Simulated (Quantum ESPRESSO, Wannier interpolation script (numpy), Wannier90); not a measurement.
# FeO: anisotropy of the anomalous Hall effect, part 2 of 2

The moments of FeO are set along different axes. Does the Hall vector follow them, and does its size change?

Quantum ESPRESSO and Wannier90; PBE with U = 4.5 eV on Fe, plane waves, spinors with spin–orbit coupling; Wannier interpolation.

So far. Step 6 (Sums over the zone): On the meshes from coarse to fine the spin Hall component z:xy at 100 K reads -83, -96 and -101 (hbar/e) S/cm. The last step changes it by about 5 %.

## Step 7: SCF on spinors, Quantum ESPRESSO

Level of this step: PBE+U plane-wave DFT on spinors with spin-orbit coupling, PseudoDojo norm-conserving fully relativistic potentials (Quantum ESPRESSO).

The moments are set along another axis, and the chain is run anew.

Starting order: parallel moments, majority spin along (1.00, 0.00, 0.00).

The input, scf.in:

```
&control
  calculation = 'scf', prefix = 'w', outdir = './tmp', pseudo_dir = './pseudo'
/
&system
  ibrav = 0, nat = 2, ntyp = 2
  ecutwfc = 77
  occupations = 'smearing', smearing = 'fd', degauss = 0.003675
  nbnd = 31
  noncolin = .true., lspinorb = .true.
  starting_magnetization(1) = 0.375, angle1(1) = 90.0000, angle2(1) = 0.0000
/
&electrons
  conv_thr = 1e-09, mixing_beta = 0.4, mixing_mode = 'plain', electron_maxstep = 100
/
CELL_PARAMETERS angstrom
 1.51882090 0.87689166 2.51957728
 -1.51882090 0.87689166 2.51957728
 0.00000000 -1.75378331 2.51957728
ATOMIC_SPECIES
 Fe 1.0 Fe.upf
 O 1.0 O.upf
ATOMIC_POSITIONS crystal
 Fe 0.00000000 0.00000000 0.00000000
 O 0.50000000 0.50000000 0.50000000
K_POINTS automatic
 8 8 8 0 0 0
HUBBARD ortho-atomic
 U Fe-3d 4.5
```

Run with:

```bash
$ OMP_NUM_THREADS=1 mpirun -n 4 pw.x -nk 4 -in scf.in > scf.out
```

The program printed:

```text
[excerpt: banner, timings and solver notes left out]
[banner, memory and clock lines left out]
     bravais-lattice index     =            0
     lattice parameter (alat)  =       5.8012  a.u.
     unit-cell volume          =     135.8714 (a.u.)^3
     number of atoms/cell      =            2
     number of atomic types    =            2
     number of electrons       =        22.00
[...]
absolute magnetization    =     4.03 Bohr mag/cell
     convergence has been achieved in  33 iterations
     XML data file, charge density, pseudopotentials, collected wavefunctions
                                        0.00s GPU  (    3496 calls)
     Hubbard U routines
Note: The following floating-point exceptions are signalling: IEEE_UNDERFLOW_FLAG IEEE_DENORMAL
     Hubbard U routines
Note: The following floating-point exceptions are signalling: IEEE_UNDERFLOW_FLAG IEEE_DENORMAL
[key lines of the parts left out:]
total magnetization       =     4.00     0.00    -0.00 Bohr mag/cell
!    total energy              =    -283.53923910 Ry
the Fermi energy is    15.0517 ev
```

Elapsed: 5.3 min, on 4 MPI ranks of Intel Xeon Platinum 8259CL at 2.50GHz (Skylake/Cascade Lake), shared host.

This step gave:

```
Fermi energy           : 15.05 eV
magnetization          : 4, 0, 0 μB
absolute magnetization : 4.03 μB
```

The run ends ferromagnetic, in the typed pattern.

## Step 8: Wannier90

Wannier90 is run for this member, with no localisation steps.

The input, w.win:

```
num_wann = 20
num_bands = 32
exclude_bands = 1-8
dis_win_max = 35.26
dis_froz_max = 18.05
dis_num_iter = 100
dis_conv_tol = 1e-7
dis_mix_ratio = 0.8
num_iter = 0
conv_tol = 1e-6
conv_window = 4
num_print_cycles = 50
guiding_centres = true
spinors = true
spn_formatted = true
write_u_matrices = true
begin projections
f=0.000000,0.000000,0.000000:s;d
f=0.500000,0.500000,0.500000:s;p
end projections
begin unit_cell_cart
ang
 1.51882090 0.87689166 2.51957728
 -1.51882090 0.87689166 2.51957728
 0.00000000 -1.75378331 2.51957728
end unit_cell_cart
begin atoms_frac
Fe 0.00000000 0.00000000 0.00000000
O 0.50000000 0.50000000 0.50000000
end atoms_frac
mp_grid = 6 6 6
begin kpoints
 0.0000000000 0.0000000000 0.0000000000
 0.0000000000 0.0000000000 0.1666666667
 0.0000000000 0.0000000000 0.3333333333
 ... (the rest of the uniform mesh)
end kpoints
```

Run with:

```bash
$ OMP_NUM_THREADS=1 mpirun -n 4 wannier90.x w > wannier90.out
```

The program printed:

```text
[excerpt: banners, tables of k-points and intermediate centres left out]
                                    SYSTEM
                                    ------
                              Lattice Vectors (Ang)
                    a_1     1.518821   0.876892   2.519577
                    a_2    -1.518821   0.876892   2.519577
                    a_3     0.000000  -1.753783   2.519577
                   Unit Cell Volume:      20.13406  (Ang^3)
                        Reciprocal-Space Vectors (Ang^-1)
                    b_1     2.068442   1.194215   0.831249
[...]
 All done: wannier90 exiting
```

Numbers from this step:

```
gauge-invariant spread : 12.97 Å²
diagonal spread        : 8.33e-6 Å²
off-diagonal spread    : 3.091 Å²
total spread           : 16.06 Å²
```

Interpolated by postw90 (geninterp) along a path through the zone, the model misses the run's bands near the Fermi energy by 9.9 meV r.m.s. (82 meV at most).

## Step 9: Interpolation on dense meshes

The same sums are made on Wannier90's model.

The input, berry.in:

```
seed = w
model = wannier90
reduce_mesh = true
fermi_energy = 15.05173
temperature = 100
threads = 4
electrons = 14
moments = 3.558 0.000 -0.000  0.233 0.000 -0.000
meshes = 30 30 30  66 66 66  102 102 102
outer_window = -6.1 35.26
frozen_window = -6.1 18.05
broadening = 0.05
plane = -0.5 -0.5 -0.0  1 0 0  0 1 0
plane_points = 61
node_window = 0.2
node_mesh = 14
```

Run with:

```bash
$ python berry.py berry.in
```

The program printed:

```text
Wannier interpolation of Berry-phase quantities

 bands 32, functions 20, k-points 216 (6 6 6), neighbours 8
 states in the outer window: 27 to 31; frozen: 16 to 20
 subspace: Omega_I = 12.9665 A^2 [...]; least singular value of the projections 3.37e-01; [...]; share on the trial orbitals 0.9909
 total spread 16.0576 A^2
   n      centre (A)                     spread (A^2)
   1    0.0000    0.0000    0.0000     2.2132
   2    0.0000    0.0000    0.0000     2.2132
   3    0.0000    0.0000    0.0000     0.5693
   4    0.0000    0.0000    0.0000     0.5693
   5    0.0000    0.0000    0.0000     0.5544
   6    0.0000    0.0000    0.0000     0.5544
[...]
sums are averaged over 4 operations of the point group (0 with time reversal)
 Fermi level of the model for 14 electrons at 100 K: 15.0446 eV (-7 meV from the typed one)
 model ready after 20 s

 anomalous Hall conductivity at the Fermi level (S/cm)
   mesh            T = 0: yz          zx          xy    |  T: yz          zx          xy       seconds   points summed
   30   30   30       -355.0         0.0         0.0  |      -341.3         0.0         0.0      10.6     27000
   66   66   66       -334.9         0.0         0.0  |      -342.8         0.0         0.0      29.9     79056
  102  102  102       -338.1         0.0         0.0  |      -343.4         0.0         0.0     111.2    281880
 mesh 30 30 30: spin Hall z:xy x:yz y:zx       0.4    -157.7      16.9; orbital     475.1    -383.8    -900.9; Nernst   0.141   0.000   0.000
 mesh 66 66 66: spin Hall z:xy x:yz y:zx       0.5    -157.3      18.1; orbital     480.1    -337.6    -922.6; Nernst   0.028   0.000   0.000
 mesh 102 102 102: spin Hall z:xy x:yz y:zx       0.4    -157.1      18.5; orbital     483.2    -325.9    -948.4; Nernst  -0.110   0.000   0.000
 largest part removed by the averaging on the shifted mesh 30 30 30 (noise of model and mesh): ahc 36, shc 15, ohc 93

 at the Fermi level, T = 100 K: states below 14.000, density of states 1.284 /eV a cell
 anomalous Nernst conductivity yz zx xy (A/(m K)):    -0.110     0.000     0.000
 plasma energies xx yy zz (eV):    4.373    4.389    4.340
 spin moment of the model (muB):    4.001    0.000    0.000
 orbital moment about the atoms (muB):   0.0404   0.0000   0.0000
 spin Hall conductivity ((hbar/e) S/cm); rows current, columns field
   x         0.0        0.0        0.0
             0.0        0.3     -157.1
             0.0      156.7       -0.3
   y         0.0       -1.8        1.4
            -1.5        0.0        0.0
            18.5        0.0        0.0
   z         0.0        0.4        1.5
           -16.1        0.0        0.0
             1.7        0.0        0.0
 orbital (atom-centred) Hall conductivity ((hbar/e) S/cm); rows current, columns field
   x       404.1        0.0        0.0
             0.0     -480.1     -325.9
             0.0     1065.6       69.7
   y         0.0     -481.1      274.4
          -411.7        0.0        0.0
          -948.4        0.0        0.0
   z         0.0      483.2       72.7
          -411.1        0.0        0.0
            17.0        0.0        0.0
[...]
curvature map on 61 x 61 points: largest |Omega| x y z (A^2)      209.3      128.7      103.3

 touching points of neighbouring bands within 0.2 eV: 10 found (12 s; the search isn't exhaustive)
    k (fractional)              lower band  E-EF (eV)  Chern number
   0.2963   0.2963   0.2961       15       0.023 line or unresolved
  -0.2735  -0.2735  -0.2733       15      -0.050 line or unresolved
  -0.3456  -0.3456  -0.3455       15       0.170 line or unresolved
  -0.3467  -0.3467  -0.4204       14       0.144 line or unresolved
   0.3702   0.0107   0.0123       14       0.191       -1
   0.0107   0.3702   0.0123       14       0.191       +1
   0.2971   0.2971   0.3889       14      -0.007 line or unresolved
  -0.2684  -0.2684  -0.3605       14      -0.100 line or unresolved
  -0.0107  -0.3702  -0.0123       14       0.191       -1
  -0.3702  -0.0107  -0.0123       14       0.191       +1

 done after 188 s
```

The job ended after 3.1 min (4 threads; peak memory 0.35 GiB; 11 min of CPU time).

The model follows the run's bands within 1.5 eV of the Fermi energy to 9.9 meV r.m.s. and 82 meV at worst, inside the 50 and 400 meV that were set as limits.

On the meshes from coarse to fine the Hall conductivity along the spin axis at 100 K reads -341, -343 and -343 S/cm. The last step changes it by under 1 %, so at the Fermi energy the sum has settled for this model.

On the meshes from coarse to fine the spin Hall component x:yz at 100 K reads -158, -157 and -157 (hbar/e) S/cm. The last step changes it by under 1 %, so at the Fermi energy the sum has settled for this model.

T = 100 K, mesh [102, 102, 102]. The anomalous Hall conductivity, yz by shift of the Fermi energy, zero at the neutral filling:

```
shift of the Fermi energy (eV)  anomalous Hall conductivity, yz (S/cm)
                         -1.50                                    -3.8
                         -1.35                                    -5.3
                         -1.20                                      -7
                         -1.05                                    -9.1
                         -0.95                                   -10.8
                         -0.80                                     -15
                         -0.65                                   -28.2
                         -0.50                                   -68.9
                         -0.35                                    -180
                         -0.20                                    -219
                         -0.05                                    -346
                          0.00                                    -343
                          0.05                                    -335
                          0.20                                    -289
                          0.35                                    51.2
                          0.50                                    -122
                          0.65                                    60.6
                          0.80                                    -0.3
                          0.95                                    -0.6
                          1.05                                      -1
                          1.20                                    -1.7
                          1.35                                    -3.2
                          1.50                                     144
```

T = 100 K, mesh [102, 102, 102]. Spin Hall conductivity, x:yz against shift of the Fermi energy, zero at the neutral filling:

```
shift of the Fermi energy (eV)  spin Hall conductivity, x:yz ((hbar/e) S/cm)
                         -1.50                                          -2.1
                         -1.40                                          -2.6
                         -1.35                                          -2.9
                         -1.25                                          -3.4
                         -1.20                                          -3.8
                         -1.10                                          -4.4
                         -1.00                                          -5.2
                         -0.95                                          -5.7
                         -0.85                                          -6.9
                         -0.75                                         -11.2
                         -0.70                                         -16.7
                         -0.60                                         -18.8
                         -0.55                                           -23
                         -0.45                                         -54.5
                         -0.35                                         -85.1
                         -0.30                                         -94.1
                         -0.20                                          -107
                         -0.10                                          -120
                         -0.05                                          -149
                          0.00                                          -157
                          0.05                                          -157
                          0.10                                          -151
                          0.20                                          -114
                          0.30                                         -24.7
                          0.35                                          30.9
                          0.45                                         -41.8
                          0.55                                         -34.8
                          0.60                                         -11.8
                          0.70                                          51.5
                          0.75                                           2.9
                          0.85                                          -3.9
                          0.95                                            -4
                          1.00                                            -4
                          1.10                                          -4.1
                          1.20                                          -4.3
                          1.25                                          -4.5
                          1.35                                          -4.9
                          1.40                                          -5.3
                          1.50                                          -5.9
```

## Step 10: The runs together

```
                          run  Hall conductivity along the spin axis (S/cm)  miss along the path near the Fermi energy, r.m.s. (eV)  Hall vector (S/cm)
spin along (0.00, 0.00, 1.00)                                          -196                                                  0.0099        (0, 0, -196)
spin along (1.00, 0.00, 0.00)                                          -343                                                  0.0099        (-343, 0, 0)
```

## Step 11: Results

| Property | Result |
| --- | --- |
| Hall conductivity along the spin axis, spin along (0.00, 0.00, 1.00) | -196 S/cm, in doubt |
| Hall conductivity along the spin axis, spin along (1.00, 0.00, 0.00) | -343 S/cm |

In words: The part along the spin axis is -196 and -343 S/cm for the axes in turn, a spread of 43 % of the largest, against a last mesh step of up to 27 S/cm. In doubt for spin along (0.00, 0.00, 1.00): the Hall value (not converged in the mesh). The free energies of the axes agree within 0.05 meV a cell, too close to name an easy axis. Only the intrinsic part is computed; wherever there are carriers, scattering adds side-jump and skew parts of either sign. The typed magnetic state was kept; it was not shown to be the lowest, and a real sample may order otherwise.

[Logs and program files are shortened in this print: banners, set-up blocks, solver, clock and traceback lines can be left out without a mark of their own.]

[Logs are printed without paths, hosts, clocks, repeated set-up lines and the standing remarks that a program may print on its own settings, such as how far it seeks lower states.]

[Hosts, paths, dates, database ids (printed as entryN), source tags and the programs' standing remarks are cut or masked in the printed files.]

[Where a cell is said to come from a database of computed structures, the database is the Materials Project.]

[Lattice constants of own cells that a recipe calls measured were typed without a cited source.]

[This study's Quantum ESPRESSO runs used version 7.5.]
